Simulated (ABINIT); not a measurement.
# KBr (Pm-3m): G0W0 in ABINIT against the bands in the screening

Wanted: the cheapest bands in the screening that holds the gap of KBr (Pm-3m).

Main program and level: ABINIT 10.8.3; LDA and many-body steps on it, plane waves.

## Step 1: The structure

The structure is cubic, space group Pm-3m (No. 221). Conventional cell: a = 4.043 Å, b = 4.043 Å, c = 4.043 Å, α = 90.00°, β = 90.00°, γ = 90.00°. Nearest to K lie 8 Br at 3.50 Å. Nearest to Br lie 8 K at 3.50 Å. Farther neighbours and most contacts between anions are not listed.

The cell and positions are those that the Materials Project relaxed with its own functionals (PBE, PBE+U or r2SCAN), kept fixed. This is not the form that KBr usually takes at ambient conditions.

## Step 2: Screening, 2×2×2 mesh, 16 bands, screening to 106.1 eV

This step: ABINIT 10.8.3; RPA screening on LDA, plane waves, norm-conserving pseudopotentials.

The RPA dielectric matrix is built and inverted for each q.

run.abi

```
acell 3*1.0 Angstrom
rprim 
  4.043499000000 0.000000000000 0.000000000000
  0.000000000000 4.043499000000 0.000000000000
  0.000000000000 0.000000000000 4.043499000000
ntypat 2
znucl 19 35
natom 2
typat 1 2
xred 
  0.000000000000 0.000000000000 0.000000000000
  0.500000000000 0.500000000000 0.500000000000
pp_dirpath "pseudos"
pseudos "K.upf, Br.upf"
ecut 32
ngkpt 2 2 2
nshiftk 1
shiftk 0 0 0
kptopt 1
chksymbreak 0
istwfk *1
occopt 1
irdwfk 1
optdriver 3
nband 16
ecuteps 3.9
inclvkb 2
awtr 1
symchi 1
indata_prefix "in"
outdata_prefix "out"
tmpdata_prefix "tmp"
```

On the command line:

```
OMP_NUM_THREADS=1 mpirun -n 4 abinit run.abi > log
```

The program printed:

```text
.Version 10.8.3 of ABINIT. v10.8.2 released Aug 2026.

 Symmetries : space group Pm -3 m (#221); Bravais cP (primitive cubic)
[... echo of the input left out ...]
== DATASET  1 ==================================================================
-   mpi_nproc: 4, omp_nthreads: 1 (-1 if OMP is not activated)

--- !DatasetInfo
iteration_state: {dtset: 1, }
dimensions: {natom: 2, nkpt: 4, mband: 16, nsppol: 1, nspinor: 1, nspden: 1, mpw: 3900, }
cutoff_energies: {ecut:  32.0, pawecutdg:  -1.0, }
electrons: {nelect:   1.60000000E+01, charge:   0.00000000E+00, occopt:   1.00000000E+00, tsmear:   1.00000000E-02, }

 SCREENING: Calculation of the susceptibility and dielectric matrices

 Based on a program developped by R.W. Godby, V. Olevano, G. Onida, and L. Reining.
 Incorporated in ABINIT by V. Olevano, G.-M. Rignanese, and M. Torrent.
.Using double precision arithmetic ; gwpc =  8

[... cell and pseudopotentials left out ...]
--------------------------------------------------------------------------------

 ==== K-mesh for the wavefunctions ====
 Number of points in the irreducible wedge :     4
[... list of points left out ...]
 Together with 48 symmetry operations and time-reversal symmetry
 yields     8 points in the full Brillouin Zone.

 ==== Q-mesh for the screening function ====
 Number of points in the irreducible wedge :     4
[... list of points left out ...]
 Together with 48 symmetry operations and time-reversal symmetry
 yields     8 points in the full Brillouin Zone.

 setmesh: FFT mesh size selected  =    27x   27x   27
          total number of points  =        19683

 vcoul_init : cutoff-mode = AUXILIARY_FUNCTION
 q-points for optical limit:   1
     1)      0.000010    0.000020    0.000030

- screening: taking advantage of time-reversal symmetry
- Maximum band index for partially occupied states nbvw = 8
- Remaining bands to be divided among processors   nbcw = 8
- Number of bands treated by each node ~2

 Number of electrons calculated from density =   16.0000; Expected =   16.0000
 average of density, n =  0.035863
 r_s =    1.8811
 omega_plasma =   18.2676 [eV]

 calculating chi0 at frequencies [eV] :
  1    0.000000E+00    0.000000E+00
  2    0.000000E+00    1.826759E+01

--------------------------------------------------------------------------------
  q-point number  1        q = ( 0.000000, 0.000000, 0.000000) [r.l.u.]
--------------------------------------------------------------------------------
[... chi0 elements left out ...]
 For q-point:  0.000010 0.000020 0.000030
  dielectric constant =   3.6943
  dielectric constant without local fields =   4.1568

  Average fulfillment of the sum rule on Im[epsilon] for q-point    1 :     18.40  [%]
[... wings left out ...]
  q-point number  2        q = ( 0.500000, 0.000000, 0.000000) [r.l.u.]
--------------------------------------------------------------------------------
[... chi0 elements left out ...]
  Average fulfillment of the sum rule on Im[epsilon] for q-point    2 :     33.01  [%]

 [... 2 further q-points ...]
```

Run time: 2.1 s. Hardware: 4 MPI ranks of Arm Neoverse V2, shared host; peak memory 0.1 GiB.

This step gave:

```
ε∞ with local fields, on this mesh, along the program's q direction : 3.694
the same without local fields                                       : 4.157
plasma frequency                                                    : 18.27 eV
plane waves in the screening matrix                                 : 171
```

Local fields lower ε∞ by 11 %. On a Γ-centred mesh this coarse the value itself is usually too large, while a short band sum pulls it down.

## Step 3: 16 bands

The self-energy is evaluated for the states that the input lists, and the levels follow from it, in one-shot runs by the linearised quasiparticle equation.

This step: G0W0 on LDA, plane waves, norm-conserving pseudopotentials.

Edit run.abi of step 2 so:

```diff
@@ -23,8 +23,17 @@
 irdwfk 1
-optdriver 3
-nband 16
+optdriver 4
+nband 35
+gwcalctyp 0
+ecutsigx 32
+symsigma 1
+nkptgw 2
+kptgw 
+  0.5000000000 0.5000000000 0.0000000000
+  0.0000000000 0.0000000000 0.0000000000
+bdgw 
+  6 10
+  6 11
 ecuteps 3.9
-inclvkb 2
-awtr 1
-symchi 1
+irdscr 1
+ppmodel 1
 indata_prefix "in"
```

The program printed:

```text
.Version 10.8.3 of ABINIT. v10.8.2 released Aug 2026.

 Symmetries : space group Pm -3 m (#221); Bravais cP (primitive cubic)
[... echo of the input left out ...]
== DATASET  1 ==================================================================
-   mpi_nproc: 4, omp_nthreads: 1 (-1 if OMP is not activated)

--- !DatasetInfo
iteration_state: {dtset: 1, }
dimensions: {natom: 2, nkpt: 4, mband: 35, nsppol: 1, nspinor: 1, nspden: 1, mpw: 3900, }
cutoff_energies: {ecut:  32.0, pawecutdg:  -1.0, }
electrons: {nelect:   1.60000000E+01, charge:   0.00000000E+00, occopt:   1.00000000E+00, tsmear:   1.00000000E-02, }

 SIGMA: Calculation of the GW corrections

 Based on a program developped by R.W. Godby, V. Olevano, G. Onida, and L. Reining.
 Incorporated in ABINIT by V. Olevano, G.-M. Rignanese, and M. Torrent.
.Using double precision arithmetic ; gwpc =  8

[... cell and pseudopotentials left out ...]
--------------------------------------------------------------------------------

 ==== K-mesh for the wavefunctions ====
 Number of points in the irreducible wedge :     4
[... list of points left out ...]
 Together with 48 symmetry operations and time-reversal symmetry
 yields     8 points in the full Brillouin Zone.

 ==== Q-mesh for screening function ====
 Number of points in the irreducible wedge :     4
[... list of points left out ...]
 Together with 48 symmetry operations and time-reversal symmetry
 yields     8 points in the full Brillouin Zone.

 vcoul_init : cutoff-mode = AUXILIARY_FUNCTION
 q-points for optical limit:   1
     1)      0.000010    0.000020    0.000030
 setmesh: FFT mesh size selected  =    40x   40x   40
          total number of points  =        64000

 Number of electrons calculated from density =   16.0000; Expected =   16.0000
 average of density, n =  0.035863
 r_s =    1.8811
 omega_plasma =   18.2676 [eV]

 === KS Band Gaps ===
  >>>> For spin  1
   Minimum direct gap =   3.7415 [eV], located at k-point      :   0.0000  0.0000  0.0000
   Fundamental gap    =   3.4734 [eV], Top of valence bands at :   0.5000  0.5000  0.0000
                                       Bottom of conduction at :   0.0000  0.0000  0.0000
 SIGMA fundamental parameters:
 PLASMON POLE MODEL  1
 number of plane-waves for SigmaX                 3887
 number of plane-waves for SigmaC and W            171
 number of plane-waves for wavefunctions          3887
 number of bands                                    35
 number of independent spin polarizations            1
 number of spinorial components                      1
 number of k-points in IBZ                           4
 number of q-points in IBZ                           4
 number of symmetry operations                      48
 number of k-points in BZ                            8
 number of q-points in BZ                            8
 number of frequencies for dSigma/dE                 9
 frequency step for dSigma/dE [eV]                0.25
 number of omega for Sigma on real axis              0
 max omega for Sigma on real axis  [eV]           0.00
 zcut for avoiding poles [eV]                     0.10

 EPSILON^-1 parameters (SCR file):
 dimension of the eps^-1 matrix on file            171
 dimension of the eps^-1 matrix used               171
 number of plane-waves for wavefunctions          3887
 number of bands                                    16
 number of q-points in IBZ                           4
 number of frequencies                               2
 number of real frequencies                          1
 number of imag frequencies                          1

 matrix elements of self-energy operator (all in [eV])

 Perturbative Calculation

--- !SelfEnergy_ee
iteration_state: {dtset: 1, }
kpoint     : [   0.500,    0.500,    0.000, ]
spin       : 1
KS_gap     :    4.912
QP_gap     :    7.608
Delta_QP_KS:    2.696
data: !SigmaeeData |
     Band     E0 <VxcDFT>   SigX SigC(E0)      Z dSigC/dE  Sig(E)    E-E0       E
        6  -0.485 -11.786 -15.596   2.563   0.812  -0.231 -12.799  -1.013  -1.498
        7  -0.485 -11.786 -15.596   2.563   0.812  -0.231 -12.799  -1.013  -1.498
        8   0.934 -12.877 -16.623   2.638   0.817  -0.224 -13.782  -0.905   0.029
        9   5.846  -7.855  -3.158  -2.582   0.847  -0.181  -6.064   1.791   7.637
       10   7.173  -9.021  -3.831  -2.500   0.852  -0.174  -6.730   2.291   9.464

--- !SelfEnergy_ee
iteration_state: {dtset: 1, }
kpoint     : [   0.000,    0.000,    0.000, ]
spin       : 1
KS_gap     :    3.741
QP_gap     :    6.386
Delta_QP_KS:    2.644
data: !SigmaeeData |
     Band     E0 <VxcDFT>   SigX SigC(E0)      Z dSigC/dE  Sig(E)    E-E0       E
        6   0.666 -12.659 -16.413   2.610   0.811  -0.232 -13.587  -0.928  -0.262
        7   0.666 -12.659 -16.413   2.610   0.811  -0.232 -13.587  -0.928  -0.262
        8   0.666 -12.659 -16.413   2.610   0.811  -0.232 -13.587  -0.928  -0.262
        9   4.407  -7.880  -3.262  -2.596   0.848  -0.179  -6.164   1.716   6.124
       10   6.528  -8.328  -3.363  -2.529   0.847  -0.181  -6.265   2.063   8.591
       11   6.528  -8.328  -3.363  -2.529   0.847  -0.181  -6.265   2.063   8.591

== END DATASET(S) ==============================================================
================================================================================

 -outvars: echo values of variables after computation  --------
           etotal      0.0000000000E+00
            nband          35
             nkpt           4
          spgroup         221
 [... the other variables as echoed above ...]

 Calculation completed.
```

Elapsed: 2.7 s, on 4 MPI ranks; peak memory 0.13 GiB.

Numbers from this step:

```
G0W0 gap on the points computed              : 6.095 eV
starting gap on the mesh                     : 3.473 eV
k of the valence top                         : 0.5, 0.5, 0
k of the conduction bottom                   : 0, 0, 0
Z at the valence top                         : 0.817
Z at the conduction bottom                   : 0.848
least direct G0W0 gap on the computed points : 6.386 eV
```

The gap on the mesh goes from 3.47 eV to 6.09 eV, a correction of +2.62 eV.

## Step 4: Screening, 2×2×2 mesh, 35 bands, screening to 106.1 eV

This step: RPA screening on LDA, plane waves, norm-conserving pseudopotentials.

Edit run.abi of step 3 so:

```diff
@@ -23,17 +23,8 @@
 irdwfk 1
-optdriver 4
+optdriver 3
 nband 35
-gwcalctyp 0
-ecutsigx 32
-symsigma 1
-nkptgw 2
-kptgw 
-  0.5000000000 0.5000000000 0.0000000000
-  0.0000000000 0.0000000000 0.0000000000
-bdgw 
-  6 10
-  6 11
 ecuteps 3.9
-irdscr 1
-ppmodel 1
+inclvkb 2
+awtr 1
+symchi 1
 indata_prefix "in"
```

The program printed:

```text
.Version 10.8.3 of ABINIT. v10.8.2 released Aug 2026.

 Symmetries : space group Pm -3 m (#221); Bravais cP (primitive cubic)
[... echo of the input left out ...]
== DATASET  1 ==================================================================
-   mpi_nproc: 4, omp_nthreads: 1 (-1 if OMP is not activated)

--- !DatasetInfo
iteration_state: {dtset: 1, }
dimensions: {natom: 2, nkpt: 4, mband: 35, nsppol: 1, nspinor: 1, nspden: 1, mpw: 3900, }
cutoff_energies: {ecut:  32.0, pawecutdg:  -1.0, }
electrons: {nelect:   1.60000000E+01, charge:   0.00000000E+00, occopt:   1.00000000E+00, tsmear:   1.00000000E-02, }

 SCREENING: Calculation of the susceptibility and dielectric matrices

 Based on a program developped by R.W. Godby, V. Olevano, G. Onida, and L. Reining.
 Incorporated in ABINIT by V. Olevano, G.-M. Rignanese, and M. Torrent.
.Using double precision arithmetic ; gwpc =  8

[... cell and pseudopotentials left out ...]
--------------------------------------------------------------------------------

 ==== K-mesh for the wavefunctions ====
 Number of points in the irreducible wedge :     4
[... list of points left out ...]
 Together with 48 symmetry operations and time-reversal symmetry
 yields     8 points in the full Brillouin Zone.

 ==== Q-mesh for the screening function ====
 Number of points in the irreducible wedge :     4
[... list of points left out ...]
 Together with 48 symmetry operations and time-reversal symmetry
 yields     8 points in the full Brillouin Zone.

 setmesh: FFT mesh size selected  =    27x   27x   27
          total number of points  =        19683

 vcoul_init : cutoff-mode = AUXILIARY_FUNCTION
 q-points for optical limit:   1
     1)      0.000010    0.000020    0.000030

- screening: taking advantage of time-reversal symmetry
- Maximum band index for partially occupied states nbvw = 8
- Remaining bands to be divided among processors   nbcw = 27
- Number of bands treated by each node ~6

 Number of electrons calculated from density =   16.0000; Expected =   16.0000
 average of density, n =  0.035863
 r_s =    1.8811
 omega_plasma =   18.2676 [eV]

 calculating chi0 at frequencies [eV] :
  1    0.000000E+00    0.000000E+00
  2    0.000000E+00    1.826759E+01

--------------------------------------------------------------------------------
  q-point number  1        q = ( 0.000000, 0.000000, 0.000000) [r.l.u.]
--------------------------------------------------------------------------------
[... chi0 elements left out ...]
 For q-point:  0.000010 0.000020 0.000030
  dielectric constant =   3.7564
  dielectric constant without local fields =   4.4117

  Average fulfillment of the sum rule on Im[epsilon] for q-point    1 :     47.39  [%]
[... wings left out ...]
  q-point number  2        q = ( 0.500000, 0.000000, 0.000000) [r.l.u.]
--------------------------------------------------------------------------------
[... chi0 elements left out ...]
  Average fulfillment of the sum rule on Im[epsilon] for q-point    2 :     62.77  [%]

 [... 2 further q-points ...]
```

Elapsed: 2.5 s, on 4 MPI ranks; peak memory 0.11 GiB.

This step gave:

- ε∞ with local fields, on this mesh, along the program's q direction: 3.756
- the same without local fields: 4.412
- plasma frequency: 18.27 eV
- plane waves in the screening matrix: 171

(Part 1 of 2 ends here.)

[Paths, hosts, dates, memory and timing lines, banners, echoed tables and standing remarks are left out of the program output.]

[Logs are printed without paths, hosts, clocks, repeated set-up lines and the standing remarks that a program may print on its own settings, such as how far it seeks lower states.]

[Runs of the session that timed out or met a known fault of the program may be left out.]

[Hosts, paths, dates, database ids (printed as entryN), source tags and the programs' standing remarks are cut or masked in the printed files.]

[G0W0 gaps are taken among the corrected bands and points alone; a level outside them can change the order at an edge.]

[Where the unnamed code stands beside ABINIT at settings called matched, ABINIT's density can come from a denser mesh and the files from another edition; pairs whose starting gaps differed by over 0.03 eV were left out, so agreement reads better than it is.]
